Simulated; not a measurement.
# PbO2 (model structure) sheet: optical absorption, part 3 of 3

A sheet has no bulk dielectric constant, so the results for PbO2 (model structure) are given per area. The cell was made here by substitution or stacking, whether or not such a phase is known.

DFT, PBE, plane-wave PAW, default files, scalar-relativistic, independent-particle optical response without local fields.

So far. Step 3 (Ground state and bands): There is a gap, 1.28 eV on the path, so no carriers' term is needed.

### Step 5. Static response with local fields

Perturbation theory gives the static response with local fields and the functional's kernel, and it needs no empty bands.

This step: DFT, PBE, plane-wave PAW, default files, scalar-relativistic, static field response by perturbation theory with local fields.

File input.yaml:

```yaml
crystal:
  lattice:
    - [3.4132653212, -3.0e-09, 0.0]
    - [1.7066326632, 2.9559744765, 0.0]
    - [0.0, 0.0, 17.12]
  atoms:
    - { symbol: Pb, position: [0.3333333333, 0.3333333333, 0.5] }
    - { symbol: O, position: [0.0, 0.0, 0.4379715132] }
    - { symbol: O, position: [0.6666666667, 0.6666666667, 0.5620284868] }
  periodic: [true, true, false]
kpoints:
  mp_grid: { grid: [8, 8, 1] }
scf:
  occupations: { method: fixed }
hamiltonian:
  xc: pbe
  pseudopotentials: { kind: paw }
dielectric: {}
```

Command:

```console
dft run input.yaml --threads 4 --pin off --max-ram 8192MiB --backend cpu --events-out ev --progress --plain --runs-dir out
```

Numbers of over 12 decimals in the logs are rounded to 6 here.

Log:

```text
[...]
Warning: crystal.symmetry: narrowed to the stabiliser of the run's FFT grids — unitary ops 12 → 6. A dielectric: run reduces its k-points by its symmetry operations and, unless it solves one direction alone, fills in the field directions that it does not solve by them, which is exact only for operations that map its FFT grids onto themselves: under any other, a row that it fills in would bear another direction's share of the grids' error, or an atom's Born charges a like atom's. Excluded: 6 operations. The run can therefore solve more perturbations, solve them on more k-points, or both, and cost more. [rest of the remark cut]
[...]
Crystal: 3 atoms, lattice volume = 282.988 Å³
Basis set: ecut = 420 eV, 5541 PW (Γ), exchange–correlation on 48×48×384 points (8 copies of the dense FFT grid, shifted against one another)
Bands: 17, of which v1, the nominal top of the filled ones, is band 13 counted from 1 (12 counted from 0)
Symmetry: 12 space group operations
k-points: 21 of 64 (irreducible under 2 space group operations, time reversal used)
[...]
SCF iter   1: F=—  HF=-13038.434680 eV  |F-HF|=—  |Δ(HF+E_count)|=         —  Δρ=1.30e-3  dr2=3.95e-3  ethr=1.77e-3  ⟨swp⟩=7.2  Hψ=2307  notcnv=0  defer=40
[...]
SCF iter   8: F=-13038.436435 eV  HF=-13038.436435 eV  |F-HF|=1.51e-10  |Δ(HF+E_count)|=   1.75e-9  Δρ=1.06e-7  dr2=2.10e-11  ethr=1.00e-12  ⟨swp⟩=19.7  Hψ=2746  notcnv=0
SCF 1 converged in 8 iterations: F = -13038.436435 eV  dr2 = 2.10e-11
[...]
DFPT response loops at Γ: preconditioner auto → none (the input reference at scf.mixing.eps_inf says where Resta's filter doesn't serve); β = 0.50; Broyden in place of MSR1
── the response to a field inside a basis, on 8×8×1 k-points: an SCF that follows is theirs, and a resumed run solves both again ──
Bands: 14, of which v1, the nominal top of the filled ones, is band 13 counted from 1 (12 counted from 0)
k-points: 20 of 64 (irreducible under 2 space group operations, time reversal used)
[...]
Eigensolver: Dense (20 Hₖ)
SCF iter   1: F=—  HF=-13038.434065 eV  |F-HF|=—  |Δ(HF+E_count)|=         —  Δρ=1.49e-4  dr2=1.33e-5  ethr=1.00e-1
[...]
SCF iter   4: F=-13038.434067 eV  HF=-13038.434067 eV  |F-HF|=4.70e-9  |Δ(HF+E_count)|=   2.17e-8  Δρ=4.33e-6  dr2=1.93e-8  ethr=5.39e-9
SCF 1 converged in 4 iterations: F = -13038.434067 eV  dr2 = 1.93e-8
[...]
SCF converged after 8 iterations
Free energy (F): -13038.436435 eV
[...]
Internal energy: -13038.436435 eV  (E = F + TS)
E sigma→0 (E₀):  -13038.436435 eV
Fermi energy:    -8.090118 eV
[...]
--- Band table (eV; the first three rows and the last of 21) ---
  k-point 0: bands = [... 9 lower, -9.2404, -8.6160, -8.4297, -8.4297, -6.8036, -2.9154, -0.3096, -0.1794]
  k-point 1: bands = [... 9 lower, -9.4575, -8.8334, -8.4104, -8.3967, -6.3026, -2.4300, -0.1653, 0.0973]
  k-point 2: bands = [... 9 lower, -9.9505, -9.0631, -8.3290, -8.3053, -5.4390, -1.6378, -0.0189, 0.9146]
  k-point 20: bands = [... 9 lower, -10.7173, -9.7189, -8.3627, -8.0901, -4.5532, 0.0962, 0.1708, 2.2652]
--- Dielectric response (ions clamped): 3 representative field directions + reference, inside a basis on a mesh of 64 k-points (Σ response iterations 18) ---
  ε∞ (high-frequency dielectric tensor):
        1.940144     0.000000     0.000000
       -0.000000     1.940144     0.000000
        0.000000     0.000000     1.113300
  α∞ (the layer's polarisability for a field applied outside it; Å, Gaussian; ε∞ is over the cell's 28.048 Å):
        2.098369     0.000000     0.000000
       -0.000000     2.098369     0.000000
        0.000000     0.000000     0.252881
  Born effective charges Z* (e; rows j = field, columns β = displacement):
    site 0:
         4.88992    0.00000    0.00000
        -0.00000    4.88992    0.00000
         0.00000    0.00000    0.57171
    site 1:
        -2.44496   -0.00000   -0.00000
         0.00000   -2.44496   -0.00000
        -0.00000   -0.00000   -0.28586
    site 2:
        -2.44496   -0.00000   -0.00000
         0.00000   -2.44496   -0.00000
        -0.00000   -0.00000   -0.28586
  Z* charge neutrality: 3.509e-3 e pre-enforcement
  solved inside a basis spanned on kpoints, on 8×8×1 k-points, its susceptibility summed on 12×12×1: ε∞ is read to err by 4.4e-3, Z* by 2.1e-2 e (field_mesh: kpoints solves on kpoints); Z* is corrected for what the basis lacks
```

Elapsed: 19 s, on 4 threads of Intel Xeon Platinum 8375C at 2.90GHz (Ice Lake), shared host; peak memory 0.99 GiB; 66 s of CPU time.

Read-outs, printed or worked out from the files:

* static polarisability along x: 2.098 Å

Polarisability per area with local fields (Å):

```
2.10 0.00 0.00
0.00 2.10 0.00
0.00 0.00 0.25
```

Diagonal elements. Born, by row:

| atom | Z*xx (e) | Z*yy (e) | Z*zz (e) |
| --- | --- | --- | --- |
| Pb1 | 4.89 | 4.89 | 0.572 |
| O2 | -2.445 | -2.445 | -0.286 |
| O3 | -2.445 | -2.445 | -0.286 |

The principal values of the polarisability per area with local fields are 0.25, 2.10 and 2.10 Å.

### Step 6. What came out

| Quantity | Value |
| --- | --- |
| gap on the path | 1.28 eV |
| least direct gap on the path | 1.63 eV |
| static polarisability along x | 2.18 Å |
| onset (0.5 % absorbance, or the direct gap if higher) | 2.13 eV |
| strongest absorbance peak | 6.83 eV |
| peak absorbance | 20.8 % |
| static polarisability along x (static response with local fields) | 2.10 Å |

In words: At this level (PBE, independent particles) the PbO2 sheet has a static in-plane polarisability of 2.18 Å (2.10 Å with local fields) and absorbs 0.6 % of green light at normal incidence. The gap is indirect (1.28 eV), so absorption without phonons can begin only at the direct gap of 1.63 eV. The absorbance passes 0.5 % only at 2.13 eV, 0.51 eV above the least direct gap: the lowest transitions are weak or forbidden for this polarisation, or few states take part. In the base run the highest peak of the absorbance is 20.8 % of normally incident light, at 6.83 eV (E ∥ x, up to 15 eV). With local fields and the functional's kernel the static response is 2.10 against 2.18 for independent particles (-4 %). In the base spectrum excitons and phonon-assisted transitions are missing, and so are local fields; PBE gaps are as a rule too small, which pulls the onset down and the polarisability up, while the missing spin-orbit coupling works the other way with such heavy atoms. In the base run ε includes the program's bounded estimate of what the bands above those summed add. Spin-orbit coupling is left out although heavy atoms are present. In the base run the cell is 17.1 Å high, and the in-plane polarisability is (ε − 1) times that height over 4π; a run in another cell uses its own height.

[Logs are printed without paths, hosts, clocks, repeated set-up lines and the standing remarks that a program may print on its own settings, such as how far it seeks lower states.]

[Hosts, paths, dates, database ids (printed as entryN), source tags and the programs' standing remarks are cut or masked in the printed files.]
